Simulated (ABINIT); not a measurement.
## SnS (Pnma): bands and cutoff in G0W0 with ABINIT

What does each rung of G0W0 on SnS (Pnma) cost, and what does it buy?

Calculated with ABINIT 10.8.3; PBE and many-body steps on it, plane waves.

### Step 1. Starting point

The structure is orthorhombic, space group Pnma (No. 62). The conventional cell has a = 11.200 Å, b = 3.987 Å, c = 4.334 Å, α = 90.00°, β = 90.00°, γ = 90.00°. Nearest to Sn lie 3 S at 2.63 to 2.67 Å. S has 3 Sn at 2.63 to 2.67 Å nearest. Farther neighbours and most contacts between anions are not listed.

The cell and positions come from the Crystallography Open Database and are kept as given unless a step says otherwise.

### Step 2. Empty states on the mesh, 1×2×2 mesh, 521 bands

This step: ABINIT 10.8.3; DFT, PBE, plane waves, norm-conserving pseudopotentials.

The sums over transitions need many empty states on a uniform mesh; this step solves for them.

run.abi

```
acell 3*1.0 Angstrom
rprim 
  11.200000000000 0.000000000000 0.000000000000
  0.000000000000 3.987000000000 0.000000000000
  0.000000000000 0.000000000000 4.334000000000
ntypat 2
znucl 50 16
natom 8
typat 1 1 1 1 2 2 2 2
xred 
  0.119400000000 0.250000000000 0.119800000000
  0.380600000000 0.750000000000 0.619800000000
  0.619400000000 0.250000000000 0.380200000000
  0.880600000000 0.750000000000 0.880200000000
  0.850800000000 0.250000000000 0.479300000000
  0.649200000000 0.750000000000 0.979300000000
  0.350800000000 0.250000000000 0.020700000000
  0.149200000000 0.750000000000 0.520700000000
pp_dirpath "pseudos"
pseudos "Sn.upf, S.upf"
ecut 38
ngkpt 1 2 2
nshiftk 1
shiftk 0 0 0
kptopt 1
chksymbreak 0
iscf -2
irdden 1
istwfk *1
nband 521
nbdbuf 46
tolwfr 1e-09
nstep 60
prtvol 0
indata_prefix "in"
outdata_prefix "out"
tmpdata_prefix "tmp"
```

Started as:

```
$ OMP_NUM_THREADS=1 mpirun -n 4 abinit run.abi > log
```

Numbers of over 12 decimals in the logs are rounded to 6 here.

What it wrote:

```text
.Version 10.8.3 of ABINIT. v10.8.2 released Aug 2026.

 Symmetries : space group Pn m a (# 62); Bravais oP (primitive ortho.)
[... echo of the input left out ...]
== DATASET  1 ==================================================================
-   mpi_nproc: 4, omp_nthreads: 1 (-1 if OMP is not activated)

--- !DatasetInfo
iteration_state: {dtset: 1, }
dimensions: {natom: 8, nkpt: 4, mband: 521, nsppol: 1, nspinor: 1, nspden: 1, mpw: 14641, }
cutoff_energies: {ecut:  38.0, pawecutdg:  -1.0, }
[...]
3.58605    3.59545    3.60280    3.60587    3.61043    3.61190    3.61422    3.61671
   3.63251    3.63382    3.63472    3.64344    3.65070    3.65385    3.66526    3.66758
   3.67420
 prteigrs : prtvol=0 or 1, do not print more k-points.

== END DATASET(S) ==============================================================
================================================================================

 -outvars: echo values of variables after computation  --------
            nband         521
             nkpt           4
          spgroup          62
 [... the other variables as echoed above ...]

 Calculation completed.
```

Run time: 9.4 min. Hardware: 4 MPI ranks of Arm Neoverse V2, shared host; peak memory 1 GiB.

This step gave:

```yaml
gap: 1.028 eV
k_of_the_valence_top: 0, 0, 0.5
k_of_the_conduction_bottom: 0, 0, 0
least_direct_gap: 1.475 eV
k_points_computed: 4
lowest_point_of_the_top_converged_band_above_the_valence_top: 86.6617 eV
```

On this mesh the gap is 1.028 eV.

The density comes from a self-consistent run that is not shown.

### Step 3. Screening, 1×2×2 mesh, 139 bands, screening to 68.6 eV

The RPA dielectric matrix is built and inverted for each q.

This step: RPA screening on PBE, plane waves, norm-conserving pseudopotentials.

run.abi, as its differences from that of step 2:

```diff
@@ -26,10 +26,11 @@
 chksymbreak 0
-iscf -2
-irdden 1
 istwfk *1
-nband 521
-nbdbuf 46
-tolwfr 1e-09
-nstep 60
-prtvol 0
+occopt 1
+irdwfk 1
+optdriver 3
+nband 139
+ecuteps 2.52
+inclvkb 2
+awtr 1
+symchi 1
 indata_prefix "in"
```

What it wrote:

```text
.Version 10.8.3 of ABINIT. v10.8.2 released Aug 2026.

 Symmetries : space group Pn m a (# 62); Bravais oP (primitive ortho.)
[... echo of the input left out ...]
== DATASET  1 ==================================================================
-   mpi_nproc: 4, omp_nthreads: 1 (-1 if OMP is not activated)

--- !DatasetInfo
iteration_state: {dtset: 1, }
dimensions: {natom: 8, nkpt: 4, mband: 139, nsppol: 1, nspinor: 1, nspden: 1, mpw: 14641, }
cutoff_energies: {ecut:  38.0, pawecutdg:  -1.0, }
electrons: {nelect:   1.12000000E+02, charge:   0.00000000E+00, occopt:   1.00000000E+00, tsmear:   1.00000000E-02, }

 SCREENING: Calculation of the susceptibility and dielectric matrices

 Based on a program developped by R.W. Godby, V. Olevano, G. Onida, and L. Reining.
 Incorporated in ABINIT by V. Olevano, G.-M. Rignanese, and M. Torrent.
.Using double precision arithmetic ; gwpc =  8

[... cell and pseudopotentials left out ...]
--------------------------------------------------------------------------------

 ==== K-mesh for the wavefunctions ====
 Number of points in the irreducible wedge :     4
[... list of points left out ...]
 Together with  8 symmetry operations and time-reversal symmetry
 yields     4 points in the full Brillouin Zone.

 ==== Q-mesh for the screening function ====
 Number of points in the irreducible wedge :     4
[... list of points left out ...]
 Together with  8 symmetry operations and time-reversal symmetry
 yields     4 points in the full Brillouin Zone.

 setmesh: FFT mesh size selected  =    80x   30x   32
          total number of points  =        76800

 vcoul_init : cutoff-mode = AUXILIARY_FUNCTION
 q-points for optical limit:   1
     1)      0.000010    0.000020    0.000030

- screening: taking advantage of time-reversal symmetry
- Maximum band index for partially occupied states nbvw = 56
- Remaining bands to be divided among processors   nbcw = 83
- Number of bands treated by each node ~20

 Number of electrons calculated from density =  112.0000; Expected =  112.0000
 average of density, n =  0.085757
 r_s =    1.4067
 omega_plasma =   28.2481 [eV]

 calculating chi0 at frequencies [eV] :
  1    0.000000E+00    0.000000E+00
  2    0.000000E+00    2.824813E+01

--------------------------------------------------------------------------------
  q-point number  1        q = ( 0.000000, 0.000000, 0.000000) [r.l.u.]
--------------------------------------------------------------------------------
[... chi0 elements left out ...]
 For q-point:  0.000010 0.000020 0.000030
  dielectric constant =  16.6132
  dielectric constant without local fields =  19.2551

  Average fulfillment of the sum rule on Im[epsilon] for q-point    1 :     34.74  [%]
[... wings left out ...]
  q-point number  2        q = ( 0.000000, 0.500000, 0.000000) [r.l.u.]
--------------------------------------------------------------------------------
[... chi0 elements left out ...]
  Average fulfillment of the sum rule on Im[epsilon] for q-point    2 :     34.02  [%]

 [... 2 further q-points ...]
```

Run time: 86 s. Hardware: 4 MPI ranks; peak memory 2.5 GiB.

This step gave:

```yaml
eps_infinity_with_local_fields_on_this_mesh_along_the_program_s_q_direction: 16.61
the_same_without_local_fields: 19.26
plasma_frequency: 28.25 eV
plane_waves_in_the_screening_matrix: 243
```

Local fields lower ε∞ by 14 %. On a Γ-centred mesh this coarse the value itself is usually too large, while a short band sum pulls it down.

### Step 4. 139 bands, 68.6 eV

The self-energy is evaluated for the states that the input lists, and the levels follow from it, in one-shot runs by the linearised quasiparticle equation.

This step: G0W0 on PBE, plane waves, norm-conserving pseudopotentials.

run.abi, as its differences from that of step 3:

```diff
@@ -29,8 +29,21 @@
 irdwfk 1
-optdriver 3
+optdriver 4
 nband 139
+gwcalctyp 0
+ecutsigx 38
+symsigma 1
+nkptgw 4
+kptgw 
+  0.0000000000 0.0000000000 0.5000000000
+  0.0000000000 0.0000000000 0.0000000000
+  0.0000000000 0.5000000000 0.0000000000
+  0.0000000000 0.5000000000 0.5000000000
+bdgw 
+  55 58
+  55 58
+  55 58
+  55 58
 ecuteps 2.52
-inclvkb 2
-awtr 1
-symchi 1
+irdscr 1
+ppmodel 1
 indata_prefix "in"
```

What it wrote:

```text
.Version 10.8.3 of ABINIT. v10.8.2 released Aug 2026.

 Symmetries : space group Pn m a (# 62); Bravais oP (primitive ortho.)
[... echo of the input left out ...]
== DATASET  1 ==================================================================
-   mpi_nproc: 4, omp_nthreads: 1 (-1 if OMP is not activated)

--- !DatasetInfo
iteration_state: {dtset: 1, }
dimensions: {natom: 8, nkpt: 4, mband: 139, nsppol: 1, nspinor: 1, nspden: 1, mpw: 14641, }
cutoff_energies: {ecut:  38.0, pawecutdg:  -1.0, }
electrons: {nelect:   1.12000000E+02, charge:   0.00000000E+00, occopt:   1.00000000E+00, tsmear:   1.00000000E-02, }

 SIGMA: Calculation of the GW corrections

 Based on a program developped by R.W. Godby, V. Olevano, G. Onida, and L. Reining.
 Incorporated in ABINIT by V. Olevano, G.-M. Rignanese, and M. Torrent.
.Using double precision arithmetic ; gwpc =  8

[... cell and pseudopotentials left out ...]
--------------------------------------------------------------------------------

 ==== K-mesh for the wavefunctions ====
 Number of points in the irreducible wedge :     4
[... list of points left out ...]
 Together with  8 symmetry operations and time-reversal symmetry
 yields     4 points in the full Brillouin Zone.

 ==== Q-mesh for screening function ====
 Number of points in the irreducible wedge :     4
[... list of points left out ...]
 Together with  8 symmetry operations and time-reversal symmetry
 yields     4 points in the full Brillouin Zone.

 vcoul_init : cutoff-mode = AUXILIARY_FUNCTION
 q-points for optical limit:   1
     1)      0.000010    0.000020    0.000030
 setmesh: FFT mesh size selected  =   128x   50x   54
          total number of points  =       345600

 Number of electrons calculated from density =  112.0000; Expected =  112.0000
 average of density, n =  0.085757
 r_s =    1.4067
 omega_plasma =   28.2481 [eV]

 === KS Band Gaps ===
  >>>> For spin  1
   Minimum direct gap =   1.4746 [eV], located at k-point      :   0.0000  0.0000  0.0000
   Fundamental gap    =   1.0284 [eV], Top of valence bands at :   0.0000  0.0000  0.5000
                                       Bottom of conduction at :   0.0000  0.0000  0.0000
 SIGMA fundamental parameters:
 PLASMON POLE MODEL  1
 number of plane-waves for SigmaX                14641
 number of plane-waves for SigmaC and W            243
 number of plane-waves for wavefunctions         14641
 number of bands                                   139
 number of independent spin polarizations            1
 number of spinorial components                      1
 number of k-points in IBZ                           4
 number of q-points in IBZ                           4
 number of symmetry operations                       8
 number of k-points in BZ                            4
 number of q-points in BZ                            4
 number of frequencies for dSigma/dE                 9
 frequency step for dSigma/dE [eV]                0.25
 number of omega for Sigma on real axis              0
 max omega for Sigma on real axis  [eV]           0.00
 zcut for avoiding poles [eV]                     0.10

 EPSILON^-1 parameters (SCR file):
 dimension of the eps^-1 matrix on file            243
 dimension of the eps^-1 matrix used               243
 number of plane-waves for wavefunctions         14641
 number of bands                                   139
 number of q-points in IBZ                           4
 number of frequencies                               2
 number of real frequencies                          1
 number of imag frequencies                          1

 matrix elements of self-energy operator (all in [eV])

 Perturbative Calculation

--- !SelfEnergy_ee
iteration_state: {dtset: 1, }
kpoint     : [   0.000,    0.000,    0.500, ]
spin       : 1
KS_gap     :    1.595
QP_gap     :    1.816
Delta_QP_KS:    0.221
data: !SigmaeeData |
     Band     E0 <VxcDFT>   SigX SigC(E0)      Z dSigC/dE  Sig(E)    E-E0       E
       55   6.424 -13.148 -14.488   1.747   0.778  -0.285 -12.831   0.317   6.741
       56   6.424 -13.148 -14.488   1.747   0.778  -0.285 -12.831   0.317   6.741
       57   8.019 -11.364  -7.460  -3.221   0.789  -0.268 -10.826   0.538   8.557
       58   8.019 -11.364  -7.460  -3.221   0.789  -0.268 -10.826   0.538   8.557

--- !SelfEnergy_ee
iteration_state: {dtset: 1, }
kpoint     : [   0.000,    0.000,    0.000, ]
spin       : 1
KS_gap     :    1.475
QP_gap     :    1.812
Delta_QP_KS:    0.337
data: !SigmaeeData |
     Band     E0 <VxcDFT>   SigX SigC(E0)      Z dSigC/dE  Sig(E)    E-E0       E
       55   5.715 -12.868 -15.419   2.662   0.767  -0.303 -12.783   0.085   5.800
       56   5.977 -13.089 -15.349   2.479   0.769  -0.300 -12.920   0.168   6.146
[...]
--- !SelfEnergy_ee
iteration_state: {dtset: 1, }
kpoint     : [   0.000,    0.500,    0.000, ]
spin       : 1
KS_gap     :    2.206
QP_gap     :    2.487
Delta_QP_KS:    0.280
data: !SigmaeeData |
     Band     E0 <VxcDFT>   SigX SigC(E0)      Z dSigC/dE  Sig(E)    E-E0       E
[...]
--- !SelfEnergy_ee
iteration_state: {dtset: 1, }
kpoint     : [   0.000,    0.500,    0.500, ]
spin       : 1
KS_gap     :    4.271
QP_gap     :    4.873
Delta_QP_KS:    0.602
data: !SigmaeeData |
     Band     E0 <VxcDFT>   SigX SigC(E0)      Z dSigC/dE  Sig(E)    E-E0       E
[...]
56   5.046 -12.509 -15.160   2.673   0.768  -0.301 -12.493   0.016   5.062
       57   9.317 -11.489  -7.286  -3.418   0.787  -0.270 -10.871   0.618   9.935
       58   9.317 -11.489  -7.286  -3.418   0.787  -0.270 -10.871   0.618   9.935

 New Fermi energy :        2.700794E-01 Ha ,    7.349236E+00 eV

 === QP Band Gaps ===
  >>>> For spin  1
   Minimum direct gap =   1.8120 [eV], located at k-point      :   0.0000  0.0000  0.0000
   Fundamental gap    =   1.2171 [eV], Top of valence bands at :   0.0000  0.0000  0.5000
                                       Bottom of conduction at :   0.0000  0.0000  0.0000

== END DATASET(S) ==============================================================
================================================================================

 -outvars: echo values of variables after computation  --------
           etotal      0.0000000000E+00
            nband         139
             nkpt           4
          spgroup          62
 [... the other variables as echoed above ...]

 Calculation completed.
```

It took 15 s on 4 MPI ranks; peak memory 2.1 GiB; 60 s of CPU time.

This step gave:

* G0W0 gap on the mesh: 1.217 eV
* starting gap on the mesh: 1.028 eV
* k of the valence top: 0, 0, 0.5
* k of the conduction bottom: 0, 0, 0
* Z at the valence top: 0.778
* Z at the conduction bottom: 0.795
* least direct G0W0 gap on the computed points: 1.812 eV

The gap on the mesh goes from 1.03 eV to 1.22 eV, a correction of +0.19 eV.

### Step 5. Screening, 1×2×2 mesh, 182 bands, screening to 90.6 eV

This step: RPA screening on PBE, plane waves, norm-conserving pseudopotentials.

run.abi, as its differences from that of step 4:

```diff
@@ -29,21 +29,8 @@
 irdwfk 1
-optdriver 4
-nband 139
-gwcalctyp 0
-ecutsigx 38
-symsigma 1
-nkptgw 4
-kptgw 
-  0.0000000000 0.0000000000 0.5000000000
-  0.0000000000 0.0000000000 0.0000000000
-  0.0000000000 0.5000000000 0.0000000000
-  0.0000000000 0.5000000000 0.5000000000
-bdgw 
-  55 58
-  55 58
-  55 58
-  55 58
-ecuteps 2.52
-irdscr 1
-ppmodel 1
+optdriver 3
+nband 182
+ecuteps 3.33
+inclvkb 2
+awtr 1
+symchi 1
 indata_prefix "in"
```

What it wrote:

```text
.Version 10.8.3 of ABINIT. v10.8.2 released Aug 2026.

 Symmetries : space group Pn m a (# 62); Bravais oP (primitive ortho.)
[... echo of the input left out ...]
== DATASET  1 ==================================================================
-   mpi_nproc: 4, omp_nthreads: 1 (-1 if OMP is not activated)

--- !DatasetInfo
iteration_state: {dtset: 1, }
dimensions: {natom: 8, nkpt: 4, mband: 182, nsppol: 1, nspinor: 1, nspden: 1, mpw: 14641, }
cutoff_energies: {ecut:  38.0, pawecutdg:  -1.0, }
electrons: {nelect:   1.12000000E+02, charge:   0.00000000E+00, occopt:   1.00000000E+00, tsmear:   1.00000000E-02, }

 SCREENING: Calculation of the susceptibility and dielectric matrices

 Based on a program developped by R.W. Godby, V. Olevano, G. Onida, and L. Reining.
 Incorporated in ABINIT by V. Olevano, G.-M. Rignanese, and M. Torrent.
.Using double precision arithmetic ; gwpc =  8

[... cell and pseudopotentials left out ...]
--------------------------------------------------------------------------------

 ==== K-mesh for the wavefunctions ====
 Number of points in the irreducible wedge :     4
[... list of points left out ...]
 Together with  8 symmetry operations and time-reversal symmetry
 yields     4 points in the full Brillouin Zone.

 ==== Q-mesh for the screening function ====
 Number of points in the irreducible wedge :     4
[... list of points left out ...]
 Together with  8 symmetry operations and time-reversal symmetry
 yields     4 points in the full Brillouin Zone.

 setmesh: FFT mesh size selected  =    80x   30x   30
          total number of points  =        72000

 vcoul_init : cutoff-mode = AUXILIARY_FUNCTION
 q-points for optical limit:   1
     1)      0.000010    0.000020    0.000030

- screening: taking advantage of time-reversal symmetry
- Maximum band index for partially occupied states nbvw = 56
- Remaining bands to be divided among processors   nbcw = 126
- Number of bands treated by each node ~31

 Number of electrons calculated from density =  112.0000; Expected =  112.0000
 average of density, n =  0.085757
 r_s =    1.4067
 omega_plasma =   28.2481 [eV]

 calculating chi0 at frequencies [eV] :
  1    0.000000E+00    0.000000E+00
  2    0.000000E+00    2.824813E+01

--------------------------------------------------------------------------------
  q-point number  1        q = ( 0.000000, 0.000000, 0.000000) [r.l.u.]
--------------------------------------------------------------------------------
[... chi0 elements left out ...]
 For q-point:  0.000010 0.000020 0.000030
  dielectric constant =  16.6153
  dielectric constant without local fields =  19.2807

  Average fulfillment of the sum rule on Im[epsilon] for q-point    1 :     42.83  [%]
[... wings left out ...]
  q-point number  2        q = ( 0.000000, 0.500000, 0.000000) [r.l.u.]
--------------------------------------------------------------------------------
[... chi0 elements left out ...]
  Average fulfillment of the sum rule on Im[epsilon] for q-point    2 :     42.01  [%]

 [... 2 further q-points ...]
```

Run time: 2.4 min. Hardware: 4 MPI ranks; peak memory 2.6 GiB; 9.6 min of CPU time.

This step gave:

```
ε∞ with local fields, on this mesh, along the program's q direction : 16.62
the same without local fields                                       : 19.28
plasma frequency                                                    : 28.25 eV
plane waves in the screening matrix                                 : 381
```

(Part 1 of 2 ends here.)

[Paths, hosts, dates, memory and timing lines, banners, echoed tables and standing remarks are left out of the program output.]

[Logs are printed without paths, hosts, clocks, repeated set-up lines and the standing remarks that a program may print on its own settings, such as how far it seeks lower states.]

[Runs of the session that timed out or met a known fault of the program may be left out.]

[Hosts, paths, dates, database ids (printed as entryN), source tags and the programs' standing remarks are cut or masked in the printed files.]

[G0W0 gaps are taken among the corrected bands and points alone; a level outside them can change the order at an edge.]

[Where the unnamed code stands beside ABINIT at settings called matched, ABINIT's density can come from a denser mesh and the files from another edition; pairs whose starting gaps differed by over 0.03 eV were left out, so agreement reads better than it is.]
